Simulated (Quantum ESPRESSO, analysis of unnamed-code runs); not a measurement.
# A hop of S in Al2ZnS4 (Fd-3m), charge +2 (Quantum ESPRESSO), part 2 of 3

How high is the barrier when S changes place in Al2ZnS4 (Fd-3m)? The case: V_S hop (3.3 Å), charge +2, in a cell of 56 host atoms with 1 S taken out.

Quantum ESPRESSO 7.5; Quantum ESPRESSO plane-wave DFT, PBEsol, GBRV 1.5 PBEsol potentials; nudged elastic band between two relaxed defect structures at fixed charge in a uniform background.

So far: The structure; Relaxation of the start point, charge +2.

## (3) Relaxation of the end point, charge +2

Level of this step: Quantum ESPRESSO plane-wave DFT, PBEsol, GBRV 1.5 PBEsol potentials; relaxation of all atoms of a defect supercell at fixed charge in a uniform background (Quantum ESPRESSO).

The end point is relaxed in the same cell and settings, so that the two energies compare. Atoms more than 3.2 Å from the middle of the hop start where the first relaxation left them, the nearer ones on or close to their ideal places, with small random displacements.

Input file pw.in:

```
&CONTROL
  calculation = 'relax'
  prefix = 'pwscf'
  outdir = './tmp'
  pseudo_dir = './pseudo'
  tprnfor = .true.
  disk_io = 'low'
  nstep = 70
  forc_conv_thr = 0.00078
  etot_conv_thr = 0.0001
/
&SYSTEM
  ibrav = 0
  nat = 55
  ntyp = 3
  ecutwfc = 40
  ecutrho = 324
  nbnd = 200
  occupations = 'fixed'
  tot_charge = 2
  nosym = .true.
/
&ELECTRONS
  conv_thr = 6d-08
  electron_maxstep = 100
  mixing_beta = 0.5
/
&IONS
  ion_dynamics = 'bfgs'
/
ATOMIC_SPECIES
Al    26.9815 al_pbesol_v1.uspp.F.UPF
Zn    65.3800 zn_pbesol_v1.uspp.F.UPF
S     32.0600 s_pbesol_v1.4.uspp.F.UPF
CELL_PARAMETERS angstrom
   9.9758085331    0.0000000000    0.0000000000
   0.0000000000    9.9758085331    0.0000000000
   0.0000000000    0.0000000000    9.9758085331
ATOMIC_POSITIONS crystal
Al     0.3748998069    0.3758142208    0.6244239256
Al     0.3757064724    0.8782155804    0.1254481076
[... 3 atom lines left out ...]
Al     0.3743317293    0.6254035175    0.3743711567
[... 5 atom lines left out ...]
Al     0.6243880189    0.6256243690    0.6254904064
[... 2 atom lines left out ...]
Al     0.6259334206    0.3753214788    0.3748261226
[... 4 atom lines left out ...]
Zn     0.7492639713    0.7526333705    0.2508247588
[... 2 atom lines left out ...]
Zn     0.5062793218   -0.0071115552    0.4931806118
[... 5 atom lines left out ...]
S      0.3648953841    0.8660406375    0.3658423943
[... 2 atom lines left out ...]
S      0.3844480936    0.3850361265    0.3843301876
[... 10 atom lines left out ...]
S      0.6332159767    0.8659590758    0.6336787976
[... 1 atom line left out ...]
S      0.1402987279    0.6346447358    0.3666964333
[... 4 atom lines left out ...]
S      0.6151005890    0.3836306525    0.6162785869
[... 4 atom lines left out ...]
S      0.3852304869    0.6153538181    0.6151783924
K_POINTS gamma
```

Launch:

```console
$ OMP_NUM_THREADS=1 mpirun -n 4 pw.x -in pw.in > pw.out
```

What it wrote:

```text
[shortened: banners, details of potentials and solvers, and blank lines are left out]
[banner, memory and clock lines left out]
     gamma-point specific algorithms are used
     one sub-group per band group will be used
     bravais-lattice index     =            0
     lattice parameter (alat)  =      18.8515  a.u.
     unit-cell volume          =    6699.4772 (a.u.)^3
     number of atoms/cell      =           55
     number of atomic types    =            3
     number of electrons       =       392.00
     number of Kohn-Sham states=          200
     kinetic-energy cutoff     =      40.0000  Ry
     charge density cutoff     =     324.0000  Ry
     scf convergence threshold =      6.0E-08
     mixing beta               =       0.5000
     number of iterations used =            8  plain     mixing
     energy convergence thresh.=      1.0E-04
     force convergence thresh. =      7.8E-04
     Exchange-correlation= SLA  PW   PSX  PSC
                           (   1   4  10   8   0   0   0)
     nstep                     =           70
     crystal axes: (cart. coord. in units of alat)
               a(1) = (   1.000000   0.000000   0.000000 )
               a(2) = (   0.000000   1.000000   0.000000 )
               a(3) = (   0.000000   0.000000   1.000000 )
     PseudoPot. # 1 for Al read from file:
     al_pbesol_v1.uspp.F.UPF
     Pseudo is Ultrasoft + core correction, Zval =  3.0
[...]
PseudoPot. # 2 for Zn read from file:
     zn_pbesol_v1.uspp.F.UPF
     Pseudo is Ultrasoft, Zval = 20.0
[...]
PseudoPot. # 3 for S  read from file:
     s_pbesol_v1.4.uspp.F.UPF
     Pseudo is Ultrasoft + core correction, Zval =  6.0
[...]
atomic species   valence    mass     pseudopotential
     Al                3.00    26.98150     Al( 1.00)
     Zn               20.00    65.38000     Zn( 1.00)
     S                 6.00    32.06000     S ( 1.00)
     No symmetry found
     site n.     atom                  positions (alat units)
         1        Al     tau(   1) = (   0.3748998   0.3758142   0.6244239  )
         2        Al     tau(   2) = (   0.3757065   0.8782156   0.1254481  )
         3        Al     tau(   3) = (   0.8742512   0.3751211   0.1246648  )
         4        Al     tau(   4) = (   0.8740593   0.8797690   0.6246549  )
         5        Al     tau(   5) = (   0.3762598   0.1269279   0.8784087  )
         6        Al     tau(   6) = (   0.3743317   0.6254035   0.3743712  )
         7        Al     tau(   7) = (   0.8746761   0.1256572   0.3735962  )
         8        Al     tau(   8) = (   0.8746832   0.6265487   0.8784607  )
[...]
number of k points=     1
                       cart. coord. in units 2pi/alat
        k(    1) = (   0.0000000   0.0000000   0.0000000), wk =   2.0000000
     Dense  grid:   329879 G-vectors     FFT dimensions: ( 120, 120, 120)
     Smooth grid:   114304 G-vectors     FFT dimensions: (  75,  75,  75)
     starting charge     393.9602, renormalised to     392.0000
     Self-consistent Calculation
     iteration #  1     ecut=    40.00 Ry     beta= 0.50
     total energy              =   -4545.25658213 Ry
     estimated scf accuracy    <       2.62862765 Ry
     iteration #  2     ecut=    40.00 Ry     beta= 0.50
     total energy              =   -4545.39250230 Ry
     estimated scf accuracy    <       1.28846261 Ry
     iteration #  3     ecut=    40.00 Ry     beta= 0.50
     total energy              =   -4545.82806758 Ry
     estimated scf accuracy    <       0.56764069 Ry
[...]
estimated scf accuracy    <       0.00000351 Ry
[... 177 further cycles ...]
     iteration #  5     ecut=    40.00 Ry     beta= 0.50
     total energy              =   -4546.03258076 Ry
     estimated scf accuracy    <          8.0E-09 Ry
     iteration #  6     ecut=    40.00 Ry     beta= 0.50
     total energy              =   -4546.03258076 Ry
     estimated scf accuracy    <          1.9E-09 Ry
     iteration #  7     ecut=    40.00 Ry     beta= 0.50
     End of self-consistent calculation
          k = 0.0000 0.0000 0.0000 ( 14273 PWs)   bands (ev):
  -118.7239-118.3470-118.3462-118.3462-118.2978-118.2961-118.2959-118.2648
   -73.1224 -73.0164 -73.0163 -72.6812 -72.6807 -72.6806 -72.6773 -72.6761
   -72.6760 -72.6686 -72.6680 -72.6679 -72.6333 -72.6312 -72.6311 -72.6242
   -72.6228 -72.6227 -72.6216 -72.6200 -72.6198 -72.5943 -72.5928 -72.5925
    -7.5680  -6.8330  -6.8303  -6.8179  -6.7666  -6.7664  -6.6818  -6.0755
    -5.8434  -5.8428  -5.8067  -5.7924  -5.7913  -5.7353  -5.7350  -5.7000
    -5.6866  -5.6604  -5.6563  -5.5738  -5.5722  -5.5682  -5.4172  -5.2161
    -5.2146  -5.1028  -5.1024  -5.0553  -5.0549  -5.0474  -5.0437  -0.4401
    -0.3620  -0.3620  -0.1599  -0.1564  -0.1551  -0.1068  -0.0831  -0.0831
[...]
highest occupied, lowest unoccupied level (ev):     6.2812    8.3478
!    total energy              =   -4546.03258076 Ry
     estimated scf accuracy    <          3.1E-10 Ry
     The total energy is the sum of the following terms:
     one-electron contribution =   -4159.06151990 Ry
     hartree contribution      =    2227.36163971 Ry
     xc contribution           =    -662.42265921 Ry
     ewald contribution        =   -1951.91004136 Ry
     convergence has been achieved in   7 iterations
     Forces acting on atoms (cartesian axes, Ry/au):
     atom    1 type  1   force =    -0.00002992    0.00017518   -0.00000223
     atom    2 type  1   force =     0.00024535   -0.00008516    0.00051204
     atom    3 type  1   force =    -0.00029878    0.00056600    0.00033442
     atom    4 type  1   force =    -0.00052888   -0.00008264   -0.00021544
     atom    5 type  1   force =    -0.00012902    0.00010491    0.00020286
     atom    6 type  1   force =     0.00034769   -0.00018670    0.00002275
     atom    7 type  1   force =    -0.00013783    0.00029519   -0.00001899
     atom    8 type  1   force =    -0.00008158    0.00020657    0.00038047
[...]
Total force =     0.003439     Total SCF correction =     0.000073
     Energy error            =      2.7E-05 Ry
     Gradient error          =      8.3E-04 Ry/Bohr
     number of scf cycles    =  23
     number of bfgs steps    =  22
     energy             old  =   -4546.0325534125 Ry
     energy             new  =   -4546.0325807609 Ry
     CASE: energy            _new < energy            _old
     new trust radius        =       0.0044058575 bohr
     new conv_thr            =       0.0000000006 Ry
ATOMIC_POSITIONS (crystal)
Al               0.3749834465        0.3764708654        0.6249314575
Al               0.3707031347        0.8770962630        0.1238374569
Al               0.8760506811        0.3714710022        0.1238481261
Al               0.8760689983        0.8771059903        0.6292043956
Al               0.3751897130        0.1267341247        0.8744424161
Al               0.3428311677        0.6243863115        0.3771445672
Al               0.8787834358        0.1266759505        0.3748427467
Al               0.8784611214        0.6259147041        0.8740626071
[...]
Self-consistent Calculation
     iteration #  1     ecut=    40.00 Ry     beta= 0.50
     total energy              =   -4546.03259874 Ry
     estimated scf accuracy    <       0.00000552 Ry
     iteration #  2     ecut=    40.00 Ry     beta= 0.50
     total energy              =   -4546.03259969 Ry
     estimated scf accuracy    <       0.00000137 Ry
     iteration #  3     ecut=    40.00 Ry     beta= 0.50
     total energy              =   -4546.03259994 Ry
     estimated scf accuracy    <       0.00000022 Ry
[...]
estimated scf accuracy    <       0.00000004 Ry
     iteration #  5     ecut=    40.00 Ry     beta= 0.50
     total energy              =   -4546.03259998 Ry
     estimated scf accuracy    <          4.4E-09 Ry
     iteration #  6     ecut=    40.00 Ry     beta= 0.50
     total energy              =   -4546.03259998 Ry
     estimated scf accuracy    <          6.9E-10 Ry
     iteration #  7     ecut=    40.00 Ry     beta= 0.50
     End of self-consistent calculation
          k = 0.0000 0.0000 0.0000 ( 14273 PWs)   bands (ev):
  -118.7227-118.3467-118.3467-118.3464-118.2971-118.2964-118.2962-118.2651
   -73.1212 -73.0151 -73.0151 -72.6811 -72.6811 -72.6806 -72.6767 -72.6767
   -72.6766 -72.6685 -72.6684 -72.6681 -72.6326 -72.6315 -72.6314 -72.6236
   -72.6232 -72.6230 -72.6208 -72.6202 -72.6201 -72.5947 -72.5930 -72.5928
    -7.5679  -6.8320  -6.8292  -6.8190  -6.7668  -6.7662  -6.6821  -6.0755
    -5.8444  -5.8440  -5.8063  -5.7925  -5.7908  -5.7351  -5.7348  -5.6995
    -5.6865  -5.6596  -5.6574  -5.5733  -5.5718  -5.5687  -5.4165  -5.2155
    -5.2149  -5.1029  -5.1024  -5.0553  -5.0550  -5.0466  -5.0444  -0.4392
    -0.3609  -0.3608  -0.1602  -0.1568  -0.1556  -0.1067  -0.0820  -0.0819
[...]
highest occupied, lowest unoccupied level (ev):     6.2815    8.3484
!    total energy              =   -4546.03259998 Ry
     estimated scf accuracy    <          1.3E-10 Ry
     The total energy is the sum of the following terms:
     one-electron contribution =   -4159.17449888 Ry
     hartree contribution      =    2227.41868404 Ry
     xc contribution           =    -662.42245953 Ry
     ewald contribution        =   -1951.85432560 Ry
     convergence has been achieved in   7 iterations
     Forces acting on atoms (cartesian axes, Ry/au):
     atom    1 type  1   force =     0.00005644    0.00010574   -0.00009308
     atom    2 type  1   force =     0.00031908   -0.00012698    0.00046174
     atom    3 type  1   force =    -0.00028502    0.00051539    0.00031796
     atom    4 type  1   force =    -0.00047595   -0.00012076   -0.00030010
     atom    5 type  1   force =    -0.00019288   -0.00005078    0.00016531
     atom    6 type  1   force =     0.00005966    0.00003174   -0.00018755
     atom    7 type  1   force =    -0.00038120    0.00023128   -0.00014859
     atom    8 type  1   force =    -0.00018248    0.00006355    0.00035580
[...]
Total force =     0.002950     Total SCF correction =     0.000040
     Energy error            =      1.9E-05 Ry
     Gradient error          =      5.2E-04 Ry/Bohr
     bfgs converged in  24 scf cycles and  23 bfgs steps
     (criteria: energy <  1.0E-04 Ry, force <  7.8E-04 Ry/Bohr)
     End of BFGS Geometry Optimization
     Final energy             =   -4546.0325999788 Ry
Begin final coordinates
ATOMIC_POSITIONS (crystal)
Al               0.3749834465        0.3764708654        0.6249314575
Al               0.3707031347        0.8770962630        0.1238374569
Al               0.8760506811        0.3714710022        0.1238481261
Al               0.8760689983        0.8771059903        0.6292043956
Al               0.3751897130        0.1267341247        0.8744424161
Al               0.3428311677        0.6243863115        0.3771445672
Al               0.8787834358        0.1266759505        0.3748427467
Al               0.8784611214        0.6259147041        0.8740626071
[...]
End final coordinates
```

Relaxation path (22 of 24):

```
step  energy less that of the first step (eV)
   0                                   0.0000
   1                                  -0.4987
   2                                  -0.9275
   3                                  -1.3802
   4                                  -1.6772
   5                                  -1.7887
   7                                  -2.0748
   8                                  -2.2134
   9                                  -2.2740
  10                                  -2.3413
  11                                  -2.4013
  12                                  -2.4252
  13                                  -2.4418
  14                                  -2.4544
  15                                  -2.4636
  16                                  -2.4683
  18                                  -2.4737
  19                                  -2.4749
  20                                  -2.4756
  21                                  -2.4761
  22                                  -2.4765
  23                                  -2.4767
```

The atoms that moved most (Å):

```
atom      dx      dy      dz  length
Zn20   0.399   0.374  -0.400   0.678
Zn18   0.394  -0.352  -0.406   0.666
Al12  -0.016  -0.012   0.315   0.316
 Al6  -0.314  -0.010   0.028   0.316
Al15  -0.029  -0.312   0.020   0.314
 S39  -0.243   0.013   0.009   0.243
 S37  -0.009   0.007   0.236   0.236
 S45  -0.235   0.004  -0.006   0.235
```

Neighbours of S55 at the end:

```
atom  distance (Å)
Zn18         2.369
 Al6         2.371
Al12         2.371
 Al1         2.429
 S50         3.212
 S32         3.212
 S29         3.438
 S43         3.438
```

Read from the output:

* highest filled level: 6.282 eV
* lowest empty level: 8.348 eV
* r.m.s. move of the farther half of the atoms: 0.05130 Å
* largest move from the ideal geometry of this structure, a common shift of the far atoms taken out: 0.6724 Å

The relaxation gained 2.477 eV and ended with a largest force component of 0.013 eV/Å. The end lies within 1 meV of the start.

[end of part 2 of 3]

[Logs are printed without paths, hosts, clocks, repeated set-up lines and the standing remarks that a program may print on its own settings, such as how far it seeks lower states.]

[Hosts, paths, dates, database ids (printed as entryN), source tags and the programs' standing remarks are cut or masked in the printed files.]
